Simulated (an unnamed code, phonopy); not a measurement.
# CaS (Oldhamite, Fm-3m): a volume series of phonon spectra, part 2 of 2

Wanted: mode Grüneisen parameters of CaS (Oldhamite) and a free-energy fit over volumes.

Measurements to reproduce:
- heat capacity C_P per formula unit 47.4 J/mol/K near room temperature (given in “High-Throughput Prediction of Finite-Temperature Properties using the Quasi-Harmonic Approximation”, 2016, arXiv:1603.06924)

unnamed code; DFT LDA, scalar-relativistic, plane waves, PAW.

So far. Step 12 (Single point at a scaled cell, V/V0 0.97): The run ends at a pressure of 2.20 GPa. Step 13 (Lattice dynamics at this volume, V/V0 0.97): No mode is imaginary beyond numerical noise at the solved wavevectors. The highest zone-centre mode (no LO–TO term) moved by +6.4 % for a volume change of -3.0 %.

The database entry behind the starting cell differs from later determinations by our own check (0.1 to 0.3 % short, probably kX units), so it need not match the best structure at ambient conditions.

## 14. Single point at a scaled cell, V/V0 1.05

The cell differs from the one that the last finished run ended in (a 3.894 → 3.999 Å, b 3.894 → 3.999 Å, c 3.894 → 3.999 Å).

Contents of input.yaml:

```yaml
crystal:
  lattice:
    - [0.0, 2.8274967757, 2.8274967757]
    - [2.8274967757, 0.0, 2.8274967757]
    - [2.8274967757, 2.8274967757, 0.0]
  atoms:
    - { symbol: Ca, position: [0.0, 0.0, 0.0] }
    - { symbol: S, position: [0.5, 0.5, 0.5] }
kpoints:
  mp_grid: { grid: [8, 8, 8] }
hamiltonian:
  xc: lda
scf:
  occupations: { method: fixed }
output:
  forces: true
  stress: true
  eigenvalues: true
```

Command:

```
> dft run input.yaml --threads 4 --pin off --max-ram 8192MiB --backend cpu --events-out ev --progress --plain --runs-dir out
```

Elapsed: 0.42 s, on 4 threads of Arm Neoverse V2, shared host; peak memory 0.27 GiB.

The run ends at a pressure of -2.97 GPa.

## 15. Lattice dynamics at this volume, V/V0 1.05

input.yaml, the sections that differ from step 14:

```yaml
output:
  eigenvalues: true
phonons:
  method: dfpt
  dielectric: true
  rigid_motions: translations
  qmesh: [4, 4, 4]
  temperatures: { t_max: 1000, t_step: 50 }
  qpath:
    path:
      - [[0.0, 0.0, 0.0], [0.5, 0.0, 0.5], [0.625, 0.25, 0.625]]
      - [[0.375, 0.375, 0.75], [0.0, 0.0, 0.0], [0.5, 0.5, 0.5], [0.5, 0.25, 0.75], [0.5, 0.0, 0.5]]
    npoints: 10
# crystal, kpoints, hamiltonian, scf: as in step 14
```

It took 64 s on 4 threads; peak memory 0.86 GiB.

LO-TO term included. Phonon branches along the path, in cm⁻¹:

| point | branch 1 | branch 2 | branch 3 | branch 4 | branch 5 | branch 6 |
| --- | --- | --- | --- | --- | --- | --- |
| Γ | 0 | 0 | 0 | 218 | 218 | 335 |
| halfway | 90 | 90 | 172 | 222 | 222 | 276 |
| X | 122 | 122 | 182 | 223 | 223 | 240 |
| halfway | 128 | 140 | 180 | 220 | 230 | 239 |
| U | 143 | 171 | 182 | 210 | 236 | 239 |
| jump to K | 143 | 171 | 182 | 210 | 236 | 239 |
| halfway | 107 | 124 | 173 | 202 | 226 | 299 |
| Γ | 0 | 0 | 0 | 218 | 218 | 335 |
| halfway | 99 | 99 | 151 | 212 | 212 | 320 |
| L | 156 | 156 | 191 | 191 | 257 | 270 |
| halfway | 156 | 158 | 200 | 207 | 239 | 248 |
| W | 159 | 159 | 190 | 215 | 233 | 233 |
| halfway | 135 | 152 | 177 | 224 | 227 | 238 |
| X | 122 | 122 | 182 | 223 | 223 | 240 |

No mode is imaginary beyond numerical noise at the solved wavevectors. The highest zone-centre mode (no LO–TO term) moved by -10.2 % for a volume change of +5.0 %.

## 16. How the modes move with volume

This step: DFT LDA, scalar-relativistic, plane waves, PAW (phonopy 4.10.0).

Numbers from this step:

| Item | Value |
| --- | --- |
| share of modes with a negative Grüneisen parameter | 0.015 |

Mean Grüneisen, by row:

| T (K) | heat-capacity-weighted mean | root mean square |
| --- | --- | --- |
| 50 | 1.068 | 1.288 |
| 100 | 1.321 | 1.486 |
| 200 | 1.405 | 1.547 |
| 300 | 1.421 | 1.558 |
| 500 | 1.429 | 1.564 |
| 800 | 1.432 | 1.566 |

The mean mode Grueneisen parameter by wavenumber:

| wavenumber (cm⁻¹) | mean mode Grueneisen parameter |
| --- | --- |
| 6 | - |
| 18 | - |
| 29 | 0.985 |
| 41 | 0.435 |
| 53 | 0.881 |
| 65 | 0.736 |
| 76 | 0.943 |
| 88 | 0.722 |
| 100 | 0.719 |
| 112 | 0.714 |
| 123 | 0.69 |
| 135 | 0.737 |
| 147 | 0.99 |
| 158 | 1.08 |
| 170 | 1.39 |
| 182 | 0.745 |
| 194 | 0.944 |
| 206 | 1.39 |
| 217 | 1.61 |
| 229 | 1.87 |
| 241 | 1.95 |
| 252 | 2.05 |
| 264 | 1.81 |
| 276 | 1.31 |
| 288 | 1.18 |
| 299 | 1.11 |
| 311 | 1.07 |
| 323 | 1.06 |
| 335 | 1.06 |
| 346 | 1.07 |

Volume series, by row:

| V/V0 | V (Å³/atom) | pressure (GPa) | E - E0 (meV/atom) | gap (eV) | zero-point energy (meV/atom) | lowest on the path (cm⁻¹) | highest at Gamma without the LO-TO term (cm⁻¹) |
| --- | --- | --- | --- | --- | --- | --- | --- |
| 0.97 | 20.88 | 2.205 | 4.349 | 1.885 | 40.48 | 0 | 258.1 |
| 0.985 | 21.21 | 1.065 | 1.069 | 1.93 | 39.58 | 0 | 250.2 |
| 1 | 21.53 | 0.01 | 0 | 1.973 | 38.68 | 0 | 242.6 |
| 1.015 | 21.85 | -0.967 | 0.977 | 2.014 | 37.81 | 0 | 235 |
| 1.03 | 22.17 | -1.871 | 3.85 | 2.053 | 36.96 | 0 | 227.5 |
| 1.05 | 22.61 | -2.972 | 10.38 | 2.101 | 35.84 | 0 | 217.7 |

Table of optical frequency at Gamma without the LO-TO term, mode 4 by V/V0:

| V/V0 | optical frequency at Gamma without the LO-TO term, mode 4 (cm⁻¹) |
| --- | --- |
| 0.9700 | 258 |
| 0.9850 | 250 |
| 1.0000 | 243 |
| 1.0150 | 235 |
| 1.0300 | 228 |
| 1.0500 | 218 |

Grüneisen at points, by row:

| point | branch | frequency (cm⁻¹) | mode Grüneisen parameter |
| --- | --- | --- | --- |
| Γ | 4 | 242.5 | 2.1 |
| Γ | 6 | 353 | 1.07 |
| X | 1 | 122.2 | 0.02 |
| X | 3 | 185.1 | 0.22 |
| X | 4 | 250.3 | 2.21 |
| X | 6 | 267.1 | 2.16 |
| U | 1 | 150.1 | 0.98 |
| U | 2 | 173.4 | 0.15 |
| U | 3 | 188.5 | 0.74 |
| U | 4 | 234.9 | 2.16 |
| U | 5 | 262.6 | 1.85 |
| U | 6 | 263 | 2.19 |
| K | 1 | 150.1 | 0.98 |
| K | 2 | 173.4 | 0.15 |
| K | 3 | 188.5 | 0.74 |
| K | 4 | 234.9 | 2.16 |
| K | 5 | 262.6 | 1.85 |
| K | 6 | 263 | 2.19 |
| L | 1 | 173.3 | 2.06 |
| L | 3 | 209.1 | 1.79 |
| L | 5 | 271.7 | 1.13 |
| L | 6 | 284.5 | 1.06 |
| W | 1 | 160.8 | 0.11 |
| W | 3 | 205.9 | 1.68 |
| W | 4 | 231.6 | 1.48 |
| W | 5 | 260.4 | 2.19 |

## 17. Free-energy fit

This step gave:

```yaml
volume_expansion_coefficient_at_300_k: 39.87 1e-6/K
isothermal_bulk_modulus_at_300_k: 63.56 GPa
c_p_at_300_k: 23.35 J/mol-atom/K
grueneisen_parameter_at_300_k: 1.452
```

Table of energy (each curve on its own zero) by volume; values in meV/atom:

| volume (Å³/atom) | static | F at 0 K | F at 300 K | F at 900 K |
| --- | --- | --- | --- | --- |
| 20.883 | 4.35 | 6.61 | 9.02 | 17.3 |
| 21.206 | 1.07 | 2.42 | 3.92 | 8.98 |
| 21.529 | 0 | 0.46 | 1.03 | 2.88 |
| 21.852 | 0.98 | 0.56 | 0.17 | -1.22 |
| 22.174 | 3.85 | 2.58 | 1.21 | -3.46 |
| 22.605 | 10.4 | 8 | 5.28 | -3.82 |

Phonopy-qha, vinet fit of F(V) at each temperature; no electronic free energy. Qha vinet, by row:

| T (K) | fitted volume (Å³/atom) | alpha_V (1e-6/K) | B_T (GPa) | C_P (J/mol-atom/K) | Grueneisen |
| --- | --- | --- | --- | --- | --- |
| 100 | 21.69 | 19.67 | 66.03 | 12.74 | 1.322 |
| 150 | 21.71 | 29.5 | 65.48 | 18.18 | 1.396 |
| 200 | 21.75 | 34.76 | 64.86 | 20.92 | 1.426 |
| 250 | 21.79 | 37.84 | 64.22 | 22.43 | 1.442 |
| 300 | 21.83 | 39.87 | 63.56 | 23.35 | 1.452 |
| 350 | 21.88 | 41.35 | 62.88 | 23.96 | 1.461 |
| 400 | 21.92 | 42.54 | 62.2 | 24.4 | 1.468 |
| 450 | 21.97 | 43.55 | 61.51 | 24.74 | 1.474 |
| 500 | 22.02 | 44.46 | 60.81 | 25.02 | 1.481 |
| 550 | 22.07 | 45.32 | 60.1 | 25.25 | 1.487 |
| 600 | 22.12 | 46.13 | 59.38 | 25.45 | 1.493 |
| 650 | 22.17 | 46.94 | 58.66 | 25.64 | 1.499 |
| 700 | 22.22 | 47.73 | 57.93 | 25.82 | 1.506 |
| 750 | 22.28 | 48.53 | 57.19 | 25.98 | 1.512 |
| 800 | 22.33 | 49.35 | 56.44 | 26.15 | 1.518 |

The volume expansion coefficient, phonopy-qha, Vinet by temperature:

| temperature (K) | volume expansion coefficient, phonopy-qha, Vinet (1e-6/K) |
| --- | --- |
| 75 | 12.4 |
| 100 | 19.7 |
| 150 | 29.5 |
| 175 | 32.5 |
| 225 | 36.5 |
| 250 | 37.8 |
| 300 | 39.9 |
| 325 | 40.7 |
| 350 | 41.4 |
| 400 | 42.5 |
| 425 | 43.1 |
| 475 | 44.0 |
| 500 | 44.5 |
| 550 | 45.3 |
| 575 | 45.7 |
| 600 | 46.1 |
| 650 | 46.9 |
| 675 | 47.3 |
| 725 | 48.1 |
| 750 | 48.5 |
| 800 | 49.4 |
| 825 | 49.8 |

The fit gives a volume expansion of 39.9 × 10⁻⁶/K at 300 K.

## 18. Summary of results

```yaml
volume_expansion_coefficient_at_300_k: 39.87 1e-6/K
isothermal_bulk_modulus_at_300_k: 63.56 GPa
c_p_at_300_k: 23.35 J/mol-atom/K
grueneisen_parameter_at_300_k: 1.452
mean_mode_grueneisen_parameter_at_300_k: 1.42
```

**Reading.** Near room temperature CaS (Oldhamite) expands by 39.9 × 10⁻⁶/K in volume by LDA, with C_P = 23.4 J/(mol K) per mole of atoms and B_T = 63.6 GPa. The table stops at 825 K because beyond it the fitted volume comes within 1 % of the largest computed cell, where the fit loses its support. C_P at room temperature is 94 % of the classical 3R an atom. A measured heat capacity per formula unit near room temperature is 47.4 J/mol/K (arXiv:1603.06924); the calculated 46.7 J/mol/K differs by -1 %. The heat-capacity-weighted Grüneisen parameter goes from 1.07 at 50 K to 1.43 at 800 K. Weighting γ by the density of states and each mode's heat capacity at 300 K, modes below 120 cm⁻¹ give about 4 % of the sum of γC that drives the expansion, those up to 240 cm⁻¹ 53 % and the rest 43 %. Among the labelled points γ is largest for branch 4 at X (250 cm⁻¹, 2.2) and smallest for branch 1 at X (122 cm⁻¹, 0.02). The PAW files were made for PBE and are used here under another functional, for which the program regenerates the frozen cores.

[Logs are printed without paths, hosts, clocks, repeated set-up lines and the standing remarks that a program may print on its own settings, such as how far it seeks lower states.]

[Hosts, paths, dates, database ids (printed as entryN), source tags and the programs' standing remarks are cut or masked in the printed files.]

[A step with changed settings may run another functional than the one named; its input shows which.]

[Of the runs on displaced cells, only some may be shown.]
